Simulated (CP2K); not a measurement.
# NEXAFS of carbon dioxide from linear-response TDDFT

Aim: the absorption lines of gas-phase carbon dioxide (C K edge), atom by atom, and how they depend on functional, basis and the core-level correction. Measured (gas-phase XAS, quoted in The effect of relative humidity on CaCl2 nanoparticles studied by soft X-ray absorption spectroscopy, pmc:8693708, 2021): C 1s → π* at 290.77 eV.

Program: CP2K 2026.2. Level of theory: linear-response TDDFT with core-valence separation, all-electron GAPW. Results are calculated unless marked as measured.

This is a report of a sequence of runs, with most program output left out.

### Step 1. The starting structure

Bond lengths: O1–C2 1.405 Å, C2–O3 1.405 Å. Angles: O1–C2–O3 180.0°.

### Step 2. Relaxing the start structure

The start structure is a rough guess, built from the bonding pattern.

File run.inp:

```
&GLOBAL
  PROJECT mol
  RUN_TYPE GEO_OPT
  PRINT_LEVEL LOW
  PREFERRED_DIAG_LIBRARY SCALAPACK
&END GLOBAL
&MOTION
  &GEO_OPT
    OPTIMIZER BFGS
    MAX_ITER 60
    MAX_FORCE 6.0E-4
    MAX_DR 6.0E-3
    RMS_DR 3.0E-3
  &END GEO_OPT
&END MOTION
&FORCE_EVAL
  &DFT
    BASIS_SET_FILE_NAME BASIS_MOLOPT_UZH
    POTENTIAL_FILE_NAME POTENTIAL_UZH
    CHARGE 0
    &MGRID
      CUTOFF 320
      REL_CUTOFF 40
    &END MGRID
    &SCF
      EPS_SCF 1.0E-6
      MAX_SCF 60
    &END SCF
    &XC
      &XC_FUNCTIONAL PBE
      &END XC_FUNCTIONAL
    &END XC
  &END DFT
  &SUBSYS
    &CELL
      ABC 10 10 10
      PERIODIC XYZ
    &END CELL
    &TOPOLOGY
      &CENTER_COORDINATES
      &END CENTER_COORDINATES
    &END TOPOLOGY
    &COORD
      O    -1.403000    0.075500    0.000000
      C    -0.000000    0.000000    0.000000
      O     1.403000   -0.075500    0.000000
    &END COORD
    &KIND O
      BASIS_SET TZV2P-MOLOPT-PBE-GTH-q6
      POTENTIAL GTH-PBE-q6
    &END KIND
    &KIND C
      BASIS_SET TZV2P-MOLOPT-PBE-GTH-q4
      POTENTIAL GTH-PBE-q4
    &END KIND
  &END SUBSYS
&END FORCE_EVAL
```

Started as:

```console
> OMP_NUM_THREADS=2 cp2k.psmp -i run.inp -o run.out
```

Elapsed: 41 s, on 2 threads of Arm Neoverse V2, shared host; peak memory 0.59 GiB; 75 s of CPU time.

The optimisation converged. Bond lengths (Å): O1–C2 1.179, C2–O3 1.179.

### Step 3. C K edge, PBEh(45%), aug-cc-pVTZ

One atom of each bonding pattern is excited: C2 (bonded to 2 O).

File run.inp:

```
&GLOBAL
  PROJECT mol
  RUN_TYPE ENERGY
  PRINT_LEVEL LOW
  PREFERRED_DIAG_LIBRARY SCALAPACK
&END GLOBAL
&FORCE_EVAL
  &DFT
    BASIS_SET_FILE_NAME EMSL_BASIS_SETS
    POTENTIAL_FILE_NAME POTENTIAL
    AUTO_BASIS RI_XAS MEDIUM
    CHARGE 0
    &MGRID
      CUTOFF 300
      REL_CUTOFF 50
      NGRIDS 5
    &END MGRID
    &QS
      METHOD GAPW
    &END QS
    &POISSON
      PERIODIC NONE
      PSOLVER WAVELET
    &END POISSON
    &SCF
      SCF_GUESS ATOMIC
      EPS_SCF 1.0E-07
      MAX_SCF 60
    &END SCF
    &XC
      &XC_FUNCTIONAL
        &HYB_GGA_XC_PBEH
          _BETA 0.45
        &END HYB_GGA_XC_PBEH
      &END XC_FUNCTIONAL
      &HF
        FRACTION 0.45
        &MEMORY
          MAX_MEMORY 3600
        &END MEMORY
      &END HF
    &END XC
    &XAS_TDP
      &DONOR_STATES
        DEFINE_EXCITED BY_INDEX
        ATOM_LIST 2
        STATE_TYPES 1s
        N_SEARCH 3
        LOCALIZE
      &END DONOR_STATES
      TAMM_DANCOFF T
      N_EXCITED 30
      GRID C 150 200
      &KERNEL
        RI_REGION 3
        &XC_FUNCTIONAL
          &HYB_GGA_XC_PBEH
            _BETA 0.45
          &END HYB_GGA_XC_PBEH
        &END XC_FUNCTIONAL
        &EXACT_EXCHANGE
          FRACTION 0.45
        &END EXACT_EXCHANGE
      &END KERNEL
    &END XAS_TDP
    &LOCALIZE
    &END LOCALIZE
  &END DFT
  &SUBSYS
    &CELL
      ABC 11 11 11
      PERIODIC NONE
    &END CELL
    &TOPOLOGY
      &CENTER_COORDINATES
      &END CENTER_COORDINATES
    &END TOPOLOGY
    &COORD
      O    -1.175469    0.090749    0.000000
      C    -0.000000    0.000018   -0.000000
      O     1.175469   -0.090767    0.000000
    &END COORD
    &KIND O
      BASIS_SET aug-cc-pVTZ
      POTENTIAL ALL
    &END KIND
    &KIND C
      BASIS_SET aug-cc-pVTZ
      POTENTIAL ALL
    &END KIND
  &END SUBSYS
&END FORCE_EVAL
```

Run time: 26 s. Hardware: 2 threads; peak memory 1.4 GiB; 45 s of CPU time.

138 basis functions. The leading line of an atom is its first one with 35 % of the strongest within 2.5 eV of its lowest line over the strength cut. The first lines with a strength over 0.0015, states within 0.01 eV together:

```
              atom  energy (eV)  states  strength, one atom
C2 (bonded to 2 O)       285.27       2              0.1723
                         290.70       2              0.0040
                         294.69       1              0.0018
                         294.71       2              0.0037
                         298.12       2              0.0413
                         301.92       1              0.0298
```

On this uncorrected scale the thresholds (GW2X ionisation energy less its shift, from the run below) lie at C2 291.4 eV; lines above them are discretised continuum.

Broadened with Gaussians of full width 0.5 eV, alike atoms added (oscillator strength per eV; rows of zeros left out):

```
E (eV)    sum
284.75  0.017
285.00  0.146
285.25  0.320
285.50  0.179
285.75  0.026
286.00  0.001
290.25  0.001
290.50  0.005
290.75  0.007
291.00  0.003
291.25  0.001
294.25  0.001
294.50  0.006
294.75  0.010
295.00  0.004
295.75  0.001
296.00  0.001
297.50  0.001
297.75  0.018
298.00  0.066
298.25  0.063
298.50  0.015
298.75  0.001
```

### Step 4. GW2X correction, C K edge

Changed: GW2X switched on. The orbitals of the earlier run with this functional and basis are copied in, so most of the SCF is skipped.

run.inp, as its differences from that of step 3:

```diff
@@ -25,3 +25,3 @@
     &SCF
-      SCF_GUESS ATOMIC
+      SCF_GUESS RESTART
       EPS_SCF 1.0E-07
@@ -64,2 +64,4 @@
       &END KERNEL
+      &GW2X
+      &END GW2X
     &END XAS_TDP
```

It took 13 s on 2 threads; peak memory 1.4 GiB; 21 s of CPU time.

The closing ENERGY line (-187.694 Ha) differs from the SCF total energy (-188.450 Ha); it is printed after the GW2X step and isn't used here.

Against PBEh(45%) in aug-cc-pVTZ, the leading line moves by +6.59 eV, to 291.86 eV.

```
atom  GW2X shift (eV)  core ionisation energy (eV)  leading line (eV)  term value (eV)
  C2             6.59                       298.01             291.86             6.15
```

### Step 5. Another functional, C K edge

Changed: functional from PBEh(45%) to BHandHLYP.

run.inp, as its differences from that of step 3:

```diff
@@ -31,8 +31,7 @@
       &XC_FUNCTIONAL
-        &HYB_GGA_XC_PBEH
-          _BETA 0.45
-        &END HYB_GGA_XC_PBEH
+        &HYB_GGA_XC_BHANDHLYP
+        &END HYB_GGA_XC_BHANDHLYP
       &END XC_FUNCTIONAL
       &HF
-        FRACTION 0.45
+        FRACTION 0.5
         &MEMORY
@@ -56,8 +55,7 @@
         &XC_FUNCTIONAL
-          &HYB_GGA_XC_PBEH
-            _BETA 0.45
-          &END HYB_GGA_XC_PBEH
+          &HYB_GGA_XC_BHANDHLYP
+          &END HYB_GGA_XC_BHANDHLYP
         &END XC_FUNCTIONAL
         &EXACT_EXCHANGE
-          FRACTION 0.45
+          FRACTION 0.5
         &END EXACT_EXCHANGE
```

Elapsed: 26 s, on 2 threads; peak memory 1.4 GiB.

Against PBEh(45%) in aug-cc-pVTZ, the leading line moves by +1.93 eV, to 287.20 eV; the strength of C2's goes from 0.1723 to 0.1812. The next line of C2 over the strength cut lies 5.73 eV higher, against 5.43.

### Step 6. GW2X on another functional, C K edge

Changed: functional from PBEh(45%) to BHandHLYP and GW2X switched on. The orbitals of the earlier run with this functional and basis are copied in, so most of the SCF is skipped.

run.inp, as its differences from that of step 3:

```diff
@@ -25,3 +25,3 @@
     &SCF
-      SCF_GUESS ATOMIC
+      SCF_GUESS RESTART
       EPS_SCF 1.0E-07
@@ -31,8 +31,7 @@
       &XC_FUNCTIONAL
-        &HYB_GGA_XC_PBEH
-          _BETA 0.45
-        &END HYB_GGA_XC_PBEH
+        &HYB_GGA_XC_BHANDHLYP
+        &END HYB_GGA_XC_BHANDHLYP
       &END XC_FUNCTIONAL
       &HF
-        FRACTION 0.45
+        FRACTION 0.5
         &MEMORY
@@ -56,10 +55,11 @@
         &XC_FUNCTIONAL
-          &HYB_GGA_XC_PBEH
-            _BETA 0.45
-          &END HYB_GGA_XC_PBEH
+          &HYB_GGA_XC_BHANDHLYP
+          &END HYB_GGA_XC_BHANDHLYP
         &END XC_FUNCTIONAL
         &EXACT_EXCHANGE
-          FRACTION 0.45
+          FRACTION 0.5
         &END EXACT_EXCHANGE
       &END KERNEL
+      &GW2X
+      &END GW2X
     &END XAS_TDP
```

Elapsed: 13 s, on 2 threads; peak memory 1.4 GiB.

The closing ENERGY line (-187.693 Ha) differs from the SCF total energy (-188.560 Ha); it is printed after the GW2X step and isn't used here.

Against PBEh(45%) in aug-cc-pVTZ, the leading line moves by +6.09 eV, to 291.36 eV. The next line of C2 over the strength cut lies 5.73 eV higher, against 5.43.

```
atom  GW2X shift (eV)  core ionisation energy (eV)  leading line (eV)  term value (eV)
  C2             4.16                       298.19             291.36             6.83
```

### Step 7. Another functional, C K edge

Changed: functional from PBEh(45%) to PBE0.

run.inp, as its differences from that of step 3:

```diff
@@ -32,3 +32,2 @@
         &HYB_GGA_XC_PBEH
-          _BETA 0.45
         &END HYB_GGA_XC_PBEH
@@ -36,3 +35,3 @@
       &HF
-        FRACTION 0.45
+        FRACTION 0.25
         &MEMORY
@@ -57,3 +56,2 @@
           &HYB_GGA_XC_PBEH
-            _BETA 0.45
           &END HYB_GGA_XC_PBEH
@@ -61,3 +59,3 @@
         &EXACT_EXCHANGE
-          FRACTION 0.45
+          FRACTION 0.25
         &END EXACT_EXCHANGE
```

The job ended after 27 s (2 threads; peak memory 1.4 GiB; 47 s of CPU time).

Against PBEh(45%) in aug-cc-pVTZ, the leading line moves by -4.91 eV, to 280.36 eV; the strength of C2's goes from 0.1723 to 0.1421. The next line of C2 over the strength cut lies 3.36 eV higher, against 5.43.

### Step 8. Another basis, C K edge

Changed: basis from aug-cc-pVTZ to pc-2.

run.inp, as its differences from that of step 3:

```diff
@@ -83,3 +83,3 @@
     &KIND O
-      BASIS_SET aug-cc-pVTZ
+      BASIS_SET pc-2
       POTENTIAL ALL
@@ -87,3 +87,3 @@
     &KIND C
-      BASIS_SET aug-cc-pVTZ
+      BASIS_SET pc-2
       POTENTIAL ALL
```

Run time: 18 s. Hardware: 2 threads; peak memory 1.1 GiB.

Against PBEh(45%) in aug-cc-pVTZ, the leading line moves by +0.06 eV, to 285.33 eV. The next line of C2 over the strength cut lies 7.22 eV higher, against 5.43.

```
              atom  energy (eV)  states  strength, one atom
C2 (bonded to 2 O)       285.33       2              0.1756
                         292.55       2              0.0189
                         298.86       1              0.0216
                         308.73       1              0.1305
```

### Step 9. Another basis, C K edge

Changed: basis from aug-cc-pVTZ to 6-31G*.

run.inp, as its differences from that of step 3:

```diff
@@ -83,3 +83,3 @@
     &KIND O
-      BASIS_SET aug-cc-pVTZ
+      BASIS_SET 6-31G*
       POTENTIAL ALL
@@ -87,3 +87,3 @@
     &KIND C
-      BASIS_SET aug-cc-pVTZ
+      BASIS_SET 6-31G*
       POTENTIAL ALL
```

Run time: 12 s. Hardware: 2 threads; peak memory 0.98 GiB.

Against PBEh(45%) in aug-cc-pVTZ, the leading line moves by +0.48 eV, to 285.75 eV; the strength of C2's goes from 0.1723 to 0.1653. The next line of C2 over the strength cut lies 13.93 eV higher, against 5.43.

```
              atom  energy (eV)  states  strength, one atom
C2 (bonded to 2 O)       285.75       2              0.1653
                         299.68       2              0.1253
                         305.52       1              0.1400
                         316.56       1              0.0127
```

### Step 10. The C K edge level by level

```
           level  exact exchange (%)  C2 (eV)
            PBE0                  25   280.36
       PBEh(45%)                  45   285.27
       BHandHLYP                  50   287.20
PBEh(45%) + GW2X                  45   291.86
BHandHLYP + GW2X                  50   291.36
```

Leading lines.

### Step 11. Against the measurement, C K edge

Computed minus measured (eV); the lines are matched by atom and order, which is our assignment:

```
            level  C 1s → π*, 290.77 eV
             PBE0                -10.41
        PBEh(45%)                 -5.50
        BHandHLYP                 -3.57
 PBEh(45%) + GW2X                 +1.09
 BHandHLYP + GW2X                 +0.59
  PBEh(45%), pc-2                 -5.44
PBEh(45%), 6-31G*                 -5.02
```

### Step 12. Outcome

```
C 1s ionisation energy, PBEh(45%) + GW2X  : C2 298.01 eV
C K edge, leading lines, PBEh(45%) + GW2X : C2 291.86 eV
```

In words: Against the measurement, BHandHLYP + GW2X comes nearest (0.59 eV off). One molecule doesn't rank the functionals. With GW2X the ionisation energy of C2 follows the functional less (298.01 and 298.19 eV) than the term value does (6.15 and 6.83 eV). At the C K edge the leading line of C2 moves from 280.4 eV (PBE0) to 287.2 eV (BHandHLYP); with GW2X it lies at 291.9 eV (PBEh(45%)) and 291.4 eV (BHandHLYP). Lines are vertical, at one geometry, with no vibrational structure. GW2X ionisation energies and lines can be off by 1 to 2 eV either way, and a good line position may hide errors that cancel. These values hold no scalar relativity, about 0.1 eV for C 1s. Rydberg lines, and the discretised continuum above threshold, depend on the basis and the box.

[Logs are printed without paths, hosts, clocks, repeated set-up lines and the standing remarks that a program may print on its own settings, such as how far it seeks lower states.]

[Hosts, paths, dates, database ids (printed as entryN), source tags and the programs' standing remarks are cut or masked in the printed files.]
